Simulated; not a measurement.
**CoSi: parallel and opposed starts**

Aim: find out whether CoSi keeps magnetic moments.

Calculated with an electronic-structure code; PBE with U = 3.15 eV on Co d, ortho-atomic projectors; plane waves, U on orthogonalised atomic orbitals unless named otherwise, collinear spin, no spin–orbit coupling.

This is a report of a sequence of runs, with most program output left out.

The database entry behind the starting cell differs from later determinations by our own check (0.1 to 0.3 % short, probably kX units), so it need not match the best structure at ambient conditions.

### Step 1. The structure

It takes space group P2_13 (No. 198, cubic). The conventional cell has a = 4.438 Å, b = 4.438 Å, c = 4.438 Å, α = 90.00°, β = 90.00°, γ = 90.00°. Nearest to Co lie 7 Si at 2.28 to 2.47 Å. Nearest to Si lie 7 Co at 2.28 to 2.47 Å. Farther neighbours are not listed.

Coordinates:

```cif
data_structure
_symmetry_space_group_name_H-M 'P2_13'
_symmetry_Int_Tables_number 198
_cell_length_a 4.4380
_cell_length_b 4.4380
_cell_length_c 4.4380
_cell_angle_alpha 90.000
_cell_angle_beta 90.000
_cell_angle_gamma 90.000
_cell_volume 87.41
loop_
_atom_site_label
_atom_site_type_symbol
_atom_site_symmetry_multiplicity
_atom_site_Wyckoff_symbol
_atom_site_fract_x
_atom_site_fract_y
_atom_site_fract_z
_atom_site_occupancy
Co1 Co 4 a 0.14000 0.14000 0.14000 1
Si1 Si 4 a 0.84300 0.84300 0.84300 1
```

### Step 2. Which atoms carry moments

One run in the crystal's own cell, under PBE with U = 3.15 eV on Co d, ortho-atomic projectors, shows which elements keep a moment. Transition or f elements with 0.3 μB or more enter the spin model; moments induced on other atoms do not.

The input, input.yaml:

```yaml
crystal:
  lattice:
    - [4.438, 0.0, 0.0]
    - [0.0, 4.438, 0.0]
    - [0.0, 0.0, 4.438]
  atoms:
    - { symbol: Co, position: [0.14, 0.14, 0.14], spin: 2.0 }
    - { symbol: Co, position: [0.36, 0.86, 0.64], spin: 2.0 }
    - { symbol: Co, position: [0.64, 0.36, 0.86], spin: 2.0 }
    - { symbol: Co, position: [0.86, 0.64, 0.36], spin: 2.0 }
    - { symbol: Si, position: [0.843, 0.843, 0.843] }
    - { symbol: Si, position: [0.657, 0.157, 0.343] }
    - { symbol: Si, position: [0.343, 0.657, 0.157] }
    - { symbol: Si, position: [0.157, 0.343, 0.657] }
magnetization:
  spin_polarized: true
kpoints:
  mp_grid: { grid: [7, 7, 7] }
hamiltonian:
  xc: pbe
  hubbard:
    sites: [{ species: Co, l: d, u_eff: 3.15 }]
    projectors: ortho-atomic
scf:
  occupations: { method: fermi_dirac, width: 0.1 }
output:
  eigenvalues: true
```

Run with:

```sh
dft run input.yaml --threads 4 --pin off --max-ram 14336MiB --backend cpu --events-out ev --progress --plain --runs-dir out
```

It took 5 min on 4 threads of Arm Neoverse V1, shared host; peak memory 1.5 GiB.

No atom keeps a moment above 0.05 μB.

The run ends non-magnetic; no element reaches 0.3 μB.

### Step 3. Parallel+++ start

The parallel start is run again with a narrower occupation width, which is kinder to small moments.

input.yaml, as its differences from that of step 2:

```diff
@@ -24,3 +24,3 @@
 scf:
-  occupations: { method: fermi_dirac, width: 0.1 }
+  occupations: { method: fermi_dirac, width: 0.08 }
 output:
```

Elapsed: 6.4 min, on 4 threads; peak memory 1.6 GiB; 25 min of CPU time.

No atom keeps a moment above 0.05 μB.

The run ends non-magnetic.

### Step 4. Compensated q=(0,1/2,1/2) +−+−+−+− start

Some crystals lose a parallel moment but keep an opposed one, so this pattern is tried.

The input, input.yaml:

```yaml
crystal:
  lattice:
    - [4.438, 0.0, 0.0]
    - [0.0, 8.876, 0.0]
    - [0.0, 4.438, 4.438]
  atoms:
    - { symbol: Co, position: [0.14, 0.0, 0.14], spin: 2.0 }
    - { symbol: Co, position: [0.14, 0.5, 0.14], spin: -2.0 }
    - { symbol: Co, position: [0.36, 0.11, 0.64], spin: 2.0 }
    - { symbol: Co, position: [0.36, 0.61, 0.64], spin: -2.0 }
    - { symbol: Co, position: [0.64, 0.75, 0.86], spin: 2.0 }
    - { symbol: Co, position: [0.64, 0.25, 0.86], spin: -2.0 }
    - { symbol: Co, position: [0.86, 0.14, 0.36], spin: 2.0 }
    - { symbol: Co, position: [0.86, 0.64, 0.36], spin: -2.0 }
    - { symbol: Si, position: [0.843, 0.0, 0.843] }
    - { symbol: Si, position: [0.843, 0.5, 0.843] }
    - { symbol: Si, position: [0.657, 0.907, 0.343] }
    - { symbol: Si, position: [0.657, 0.407, 0.343] }
    - { symbol: Si, position: [0.343, 0.25, 0.157] }
    - { symbol: Si, position: [0.343, 0.75, 0.157] }
    - { symbol: Si, position: [0.157, 0.843, 0.657] }
    - { symbol: Si, position: [0.157, 0.343, 0.657] }
magnetization:
  spin_polarized: true
kpoints:
  mp_grid: { grid: [7, 7, 7] }
hamiltonian:
  xc: pbe
  hubbard:
    sites: [{ species: Co, l: d, u_eff: 3.15 }]
    projectors: ortho-atomic
scf:
  occupations: { method: fermi_dirac, width: 0.08 }
output:
  eigenvalues: true
  write_density: true
  write_potential: true
  elf: true
  volumetric_format: npy
```

The job ended after 17 min (4 threads; peak memory 6.4 GiB).

The run was stopped unfinished when the time set aside for it ran out, so what it printed is not taken as a result.

### Step 5. Compensated ++−− start

input.yaml, the sections that differ from step 4:

```yaml
crystal:
  lattice:
    - [4.438, 0.0, 0.0]
    - [0.0, 4.438, 0.0]
    - [0.0, 0.0, 4.438]
  atoms:
    - { symbol: Co, position: [0.14, 0.14, 0.14], spin: 2.0 }
    - { symbol: Co, position: [0.36, 0.86, 0.64], spin: 2.0 }
    - { symbol: Co, position: [0.64, 0.36, 0.86], spin: -2.0 }
    - { symbol: Co, position: [0.86, 0.64, 0.36], spin: -2.0 }
    - { symbol: Si, position: [0.843, 0.843, 0.843] }
    - { symbol: Si, position: [0.657, 0.157, 0.343] }
    - { symbol: Si, position: [0.343, 0.657, 0.157] }
    - { symbol: Si, position: [0.157, 0.343, 0.657] }
output:
  eigenvalues: true
# magnetization, kpoints, hamiltonian, scf: as in step 4
```

Wall time 4.7 min (4 threads); peak memory 1.6 GiB; 19 min of CPU time.

No atom keeps a moment above 0.05 μB.

The run ends non-magnetic.

### Step 6. Summary of results

```json
{"start “parallel ++++”": "non-magnetic", "start “compensated ++−−”": "non-magnetic"}
```

What this shows: CoSi keeps no moment at this level from any start that finished.

[Logs and program files are shortened in this print: banners, set-up blocks, solver, clock and traceback lines can be left out without a mark of their own.]

[Logs are printed without paths, hosts, clocks, repeated set-up lines and the standing remarks that a program may print on its own settings, such as how far it seeks lower states.]

[Hosts, paths, dates, database ids (printed as entryN), source tags and the programs' standing remarks are cut or masked in the printed files.]

[Where a cell is said to come from a database of computed structures, the database is the Materials Project.]
